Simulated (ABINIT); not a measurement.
# NaF (Villiaumite): G0W0 in ABINIT against the bands in the screening

How does the gap of NaF (Villiaumite) converge in the bands in the screening?

Calculated with ABINIT 10.8.3; PBEsol and many-body steps on it, plane waves.

**1. Starting point**

Symmetry: Fm-3m, No. 225, cubic system. The conventional cell has a = 4.640 Å, b = 4.640 Å, c = 4.640 Å, α = 90.00°, β = 90.00°, γ = 90.00°. Nearest to Na lie 6 F at 2.32 Å. Nearest to F lie 6 Na at 2.32 Å. Farther neighbours and most contacts between anions are not listed.

The cell and positions come from the Crystallography Open Database and are kept as given unless a step says otherwise.

**2. Screening, 4×4×4 mesh, 16 bands, screening to 130.6 eV**

This step: ABINIT 10.8.3; RPA screening on PBEsol, plane waves, norm-conserving pseudopotentials.

The RPA dielectric matrix is built and inverted for each q.

Contents of run.abi:

```
acell 3*1.0 Angstrom
rprim 
  -0.000000000000 2.320000000000 2.320000000000
  2.320000000000 -0.000000000000 2.320000000000
  2.320000000000 2.320000000000 -0.000000000000
ntypat 2
znucl 11 9
natom 2
typat 1 2
xred 
  0.000000000000 0.000000000000 0.000000000000
  0.500000000000 0.500000000000 0.500000000000
pp_dirpath "pseudos"
pseudos "Na.upf, F.upf"
ecut 38
ngkpt 4 4 4
nshiftk 1
shiftk 0 0 0
kptopt 1
chksymbreak 0
istwfk *1
occopt 1
irdwfk 1
optdriver 3
nband 16
ecuteps 4.8
inclvkb 2
awtr 1
symchi 1
indata_prefix "in"
outdata_prefix "out"
tmpdata_prefix "tmp"
```

The run is started by

```bash
OMP_NUM_THREADS=1 mpirun -n 4 abinit run.abi > log
```

The log of the run:

```text
.Version 10.8.3 of ABINIT. v10.8.2 released Aug 2026.

 Symmetries : space group Fm -3 m (#225); Bravais cF (face-center cubic)
[... echo of the input left out ...]
== DATASET  1 ==================================================================
-   mpi_nproc: 4, omp_nthreads: 1 (-1 if OMP is not activated)

--- !DatasetInfo
iteration_state: {dtset: 1, }
dimensions: {natom: 2, nkpt: 8, mband: 16, nsppol: 1, nspinor: 1, nspden: 1, mpw: 1917, }
cutoff_energies: {ecut:  38.0, pawecutdg:  -1.0, }
electrons: {nelect:   1.60000000E+01, charge:   0.00000000E+00, occopt:   1.00000000E+00, tsmear:   1.00000000E-02, }

 SCREENING: Calculation of the susceptibility and dielectric matrices

 Based on a program developped by R.W. Godby, V. Olevano, G. Onida, and L. Reining.
 Incorporated in ABINIT by V. Olevano, G.-M. Rignanese, and M. Torrent.
.Using double precision arithmetic ; gwpc =  8

[... cell and pseudopotentials left out ...]
--------------------------------------------------------------------------------

 ==== K-mesh for the wavefunctions ====
 Number of points in the irreducible wedge :     8
[... list of points left out ...]
 Together with 48 symmetry operations and time-reversal symmetry
 yields    64 points in the full Brillouin Zone.

 ==== Q-mesh for the screening function ====
 Number of points in the irreducible wedge :     8
[... list of points left out ...]
 Together with 48 symmetry operations and time-reversal symmetry
 yields    64 points in the full Brillouin Zone.

 setmesh: FFT mesh size selected  =    24x   24x   24
          total number of points  =        13824

 vcoul_init : cutoff-mode = AUXILIARY_FUNCTION
 q-points for optical limit:   1
     1)      0.000010    0.000020    0.000030

- screening: taking advantage of time-reversal symmetry
- Maximum band index for partially occupied states nbvw = 8
- Remaining bands to be divided among processors   nbcw = 8
- Number of bands treated by each node ~2

 Number of electrons calculated from density =   16.0000; Expected =   16.0000
 average of density, n =  0.094936
 r_s =    1.3599
 omega_plasma =   29.7215 [eV]

 calculating chi0 at frequencies [eV] :
  1    0.000000E+00    0.000000E+00
  2    0.000000E+00    2.972147E+01

--------------------------------------------------------------------------------
  q-point number  1        q = ( 0.000000, 0.000000, 0.000000) [r.l.u.]
--------------------------------------------------------------------------------
[... chi0 elements left out ...]
 For q-point:  0.000010 0.000020 0.000030
  dielectric constant =   1.7388
  dielectric constant without local fields =   1.7834

  Average fulfillment of the sum rule on Im[epsilon] for q-point    1 :      9.14  [%]
[... wings left out ...]
  q-point number  2        q = ( 0.250000, 0.000000, 0.000000) [r.l.u.]
--------------------------------------------------------------------------------
[... chi0 elements left out ...]
  Average fulfillment of the sum rule on Im[epsilon] for q-point    2 :     22.31  [%]

 [... 6 further q-points ...]
```

Wall time 2.2 s (4 MPI ranks of Arm Neoverse V2, shared host); peak memory 0.1 GiB; 8.5 s of CPU time.

This step gave:

```yaml
eps_infinity_with_local_fields_on_this_mesh_along_the_program_s_q_direction: 1.739
the_same_without_local_fields: 1.783
plasma_frequency: 29.72 eV
plane_waves_in_the_screening_matrix: 65
```

Local fields lower ε∞ by 3 %. On a Γ-centred mesh this coarse the value itself is usually too large, while a short band sum pulls it down.

**3. 16 bands**

The self-energy is evaluated for the states that the input lists, and the levels follow from it, in one-shot runs by the linearised quasiparticle equation.

This step: G0W0 on PBEsol, plane waves, norm-conserving pseudopotentials.

Changes to run.abi since step 2:

```diff
@@ -23,8 +23,15 @@
 irdwfk 1
-optdriver 3
-nband 16
+optdriver 4
+nband 26
+gwcalctyp 0
+ecutsigx 38
+symsigma 1
+nkptgw 1
+kptgw 
+  0.0000000000 0.0000000000 0.0000000000
+bdgw 
+  6 12
 ecuteps 4.8
-inclvkb 2
-awtr 1
-symchi 1
+irdscr 1
+ppmodel 1
 indata_prefix "in"
```

The log of the run:

```text
.Version 10.8.3 of ABINIT. v10.8.2 released Aug 2026.

 Symmetries : space group Fm -3 m (#225); Bravais cF (face-center cubic)
[... echo of the input left out ...]
== DATASET  1 ==================================================================
-   mpi_nproc: 4, omp_nthreads: 1 (-1 if OMP is not activated)

--- !DatasetInfo
iteration_state: {dtset: 1, }
dimensions: {natom: 2, nkpt: 8, mband: 26, nsppol: 1, nspinor: 1, nspden: 1, mpw: 1917, }
cutoff_energies: {ecut:  38.0, pawecutdg:  -1.0, }
electrons: {nelect:   1.60000000E+01, charge:   0.00000000E+00, occopt:   1.00000000E+00, tsmear:   1.00000000E-02, }

 SIGMA: Calculation of the GW corrections

 Based on a program developped by R.W. Godby, V. Olevano, G. Onida, and L. Reining.
 Incorporated in ABINIT by V. Olevano, G.-M. Rignanese, and M. Torrent.
.Using double precision arithmetic ; gwpc =  8

[... cell and pseudopotentials left out ...]
--------------------------------------------------------------------------------

 ==== K-mesh for the wavefunctions ====
 Number of points in the irreducible wedge :     8
[... list of points left out ...]
 Together with 48 symmetry operations and time-reversal symmetry
 yields    64 points in the full Brillouin Zone.

 ==== Q-mesh for screening function ====
 Number of points in the irreducible wedge :     8
[... list of points left out ...]
 Together with 48 symmetry operations and time-reversal symmetry
 yields    64 points in the full Brillouin Zone.

 vcoul_init : cutoff-mode = AUXILIARY_FUNCTION
 q-points for optical limit:   1
     1)      0.000010    0.000020    0.000030
 setmesh: FFT mesh size selected  =    36x   36x   36
          total number of points  =        46656

 Number of electrons calculated from density =   16.0000; Expected =   16.0000
 average of density, n =  0.094936
 r_s =    1.3599
 omega_plasma =   29.7215 [eV]

 === KS Band Gaps ===
  >>>> For spin  1
   Minimum direct gap =   6.1803 [eV], located at k-point      :   0.0000  0.0000  0.0000
   Fundamental gap    =   6.1803 [eV], Top of valence bands at :   0.0000  0.0000  0.0000
                                       Bottom of conduction at :   0.0000  0.0000  0.0000
 SIGMA fundamental parameters:
 PLASMON POLE MODEL  1
 number of plane-waves for SigmaX                 1917
 number of plane-waves for SigmaC and W             65
 number of plane-waves for wavefunctions          1917
 number of bands                                    26
 number of independent spin polarizations            1
 number of spinorial components                      1
 number of k-points in IBZ                           8
 number of q-points in IBZ                           8
 number of symmetry operations                      48
 number of k-points in BZ                           64
 number of q-points in BZ                           64
 number of frequencies for dSigma/dE                 9
 frequency step for dSigma/dE [eV]                0.25
 number of omega for Sigma on real axis              0
 max omega for Sigma on real axis  [eV]           0.00
 zcut for avoiding poles [eV]                     0.10

 EPSILON^-1 parameters (SCR file):
 dimension of the eps^-1 matrix on file             65
 dimension of the eps^-1 matrix used                65
 number of plane-waves for wavefunctions          1917
 number of bands                                    16
 number of q-points in IBZ                           8
 number of frequencies                               2
 number of real frequencies                          1
 number of imag frequencies                          1

 matrix elements of self-energy operator (all in [eV])

 Perturbative Calculation

--- !SelfEnergy_ee
iteration_state: {dtset: 1, }
kpoint     : [   0.000,    0.000,    0.000, ]
spin       : 1
KS_gap     :    6.180
QP_gap     :   10.945
Delta_QP_KS:    4.765
data: !SigmaeeData |
     Band     E0 <VxcDFT>   SigX SigC(E0)      Z dSigC/dE  Sig(E)    E-E0       E
        6  -1.485 -22.214 -30.058   4.601   0.813  -0.230 -24.850  -2.636  -4.121
        7  -1.485 -22.214 -30.058   4.601   0.813  -0.230 -24.850  -2.636  -4.121
        8  -1.485 -22.214 -30.058   4.601   0.813  -0.230 -24.850  -2.636  -4.121
        9   4.696  -9.609  -5.258  -1.996   0.904  -0.106  -7.480   2.128   6.824
       10  17.416  -7.362  -2.141  -2.386   0.893  -0.120  -4.831   2.531  19.947
       11  17.416  -7.362  -2.141  -2.386   0.893  -0.120  -4.831   2.531  19.947
       12  17.416  -7.362  -2.141  -2.386   0.893  -0.120  -4.831   2.531  19.947

== END DATASET(S) ==============================================================
================================================================================

 -outvars: echo values of variables after computation  --------
           etotal      0.0000000000E+00
            nband          26
             nkpt           8
          spgroup         225
 [... the other variables as echoed above ...]

 Calculation completed.
```

Wall time 1.9 s (4 MPI ranks); peak memory 0.12 GiB; 7.2 s of CPU time.

Numbers from this step:

```
G0W0 gap on the points computed              : 10.95 eV
starting gap on the mesh                     : 6.180 eV
k of the valence top                         : 0, 0, 0
k of the conduction bottom                   : 0, 0, 0
Z at the valence top                         : 0.813
Z at the conduction bottom                   : 0.904
least direct G0W0 gap on the computed points : 10.95 eV
```

The gap on the mesh goes from 6.18 eV to 10.95 eV, a correction of +4.76 eV.

**4. Screening, 4×4×4 mesh, 26 bands, screening to 130.6 eV**

This step: RPA screening on PBEsol, plane waves, norm-conserving pseudopotentials.

Changes to run.abi since step 3:

```diff
@@ -23,15 +23,8 @@
 irdwfk 1
-optdriver 4
+optdriver 3
 nband 26
-gwcalctyp 0
-ecutsigx 38
-symsigma 1
-nkptgw 1
-kptgw 
-  0.0000000000 0.0000000000 0.0000000000
-bdgw 
-  6 12
 ecuteps 4.8
-irdscr 1
-ppmodel 1
+inclvkb 2
+awtr 1
+symchi 1
 indata_prefix "in"
```

The log of the run:

```text
.Version 10.8.3 of ABINIT. v10.8.2 released Aug 2026.

 Symmetries : space group Fm -3 m (#225); Bravais cF (face-center cubic)
[... echo of the input left out ...]
== DATASET  1 ==================================================================
-   mpi_nproc: 4, omp_nthreads: 1 (-1 if OMP is not activated)

--- !DatasetInfo
iteration_state: {dtset: 1, }
dimensions: {natom: 2, nkpt: 8, mband: 26, nsppol: 1, nspinor: 1, nspden: 1, mpw: 1917, }
cutoff_energies: {ecut:  38.0, pawecutdg:  -1.0, }
electrons: {nelect:   1.60000000E+01, charge:   0.00000000E+00, occopt:   1.00000000E+00, tsmear:   1.00000000E-02, }

 SCREENING: Calculation of the susceptibility and dielectric matrices

 Based on a program developped by R.W. Godby, V. Olevano, G. Onida, and L. Reining.
 Incorporated in ABINIT by V. Olevano, G.-M. Rignanese, and M. Torrent.
.Using double precision arithmetic ; gwpc =  8

[... cell and pseudopotentials left out ...]
--------------------------------------------------------------------------------

 ==== K-mesh for the wavefunctions ====
 Number of points in the irreducible wedge :     8
[... list of points left out ...]
 Together with 48 symmetry operations and time-reversal symmetry
 yields    64 points in the full Brillouin Zone.

 ==== Q-mesh for the screening function ====
 Number of points in the irreducible wedge :     8
[... list of points left out ...]
 Together with 48 symmetry operations and time-reversal symmetry
 yields    64 points in the full Brillouin Zone.

 setmesh: FFT mesh size selected  =    24x   24x   24
          total number of points  =        13824

 vcoul_init : cutoff-mode = AUXILIARY_FUNCTION
 q-points for optical limit:   1
     1)      0.000010    0.000020    0.000030

- screening: taking advantage of time-reversal symmetry
- Maximum band index for partially occupied states nbvw = 8
- Remaining bands to be divided among processors   nbcw = 18
- Number of bands treated by each node ~4

 Number of electrons calculated from density =   16.0000; Expected =   16.0000
 average of density, n =  0.094936
 r_s =    1.3599
 omega_plasma =   29.7215 [eV]

 calculating chi0 at frequencies [eV] :
  1    0.000000E+00    0.000000E+00
  2    0.000000E+00    2.972147E+01

--------------------------------------------------------------------------------
  q-point number  1        q = ( 0.000000, 0.000000, 0.000000) [r.l.u.]
--------------------------------------------------------------------------------
[... chi0 elements left out ...]
 For q-point:  0.000010 0.000020 0.000030
  dielectric constant =   1.7966
  dielectric constant without local fields =   1.8673

  Average fulfillment of the sum rule on Im[epsilon] for q-point    1 :     21.34  [%]
[... wings left out ...]
  q-point number  2        q = ( 0.250000, 0.000000, 0.000000) [r.l.u.]
--------------------------------------------------------------------------------
[... chi0 elements left out ...]
  Average fulfillment of the sum rule on Im[epsilon] for q-point    2 :     37.57  [%]

 [... 6 further q-points ...]
```

It took 3 s on 4 MPI ranks; peak memory 0.1 GiB.

This step gave:

* ε∞ with local fields, on this mesh, along the program's q direction: 1.797
* the same without local fields: 1.867
* plasma frequency: 29.72 eV
* plane waves in the screening matrix: 65

[end of part 1 of 2]

[Paths, hosts, dates, memory and timing lines, banners, echoed tables and standing remarks are left out of the program output.]

[Logs are printed without paths, hosts, clocks, repeated set-up lines and the standing remarks that a program may print on its own settings, such as how far it seeks lower states.]

[Runs of the session that timed out or met a known fault of the program may be left out.]

[Hosts, paths, dates, database ids (printed as entryN), source tags and the programs' standing remarks are cut or masked in the printed files.]

[G0W0 gaps are taken among the corrected bands and points alone; a level outside them can change the order at an edge.]

[Where the unnamed code stands beside ABINIT at settings called matched, ABINIT's density can come from a denser mesh and the files from another edition; pairs whose starting gaps differed by over 0.03 eV were left out, so agreement reads better than it is.]
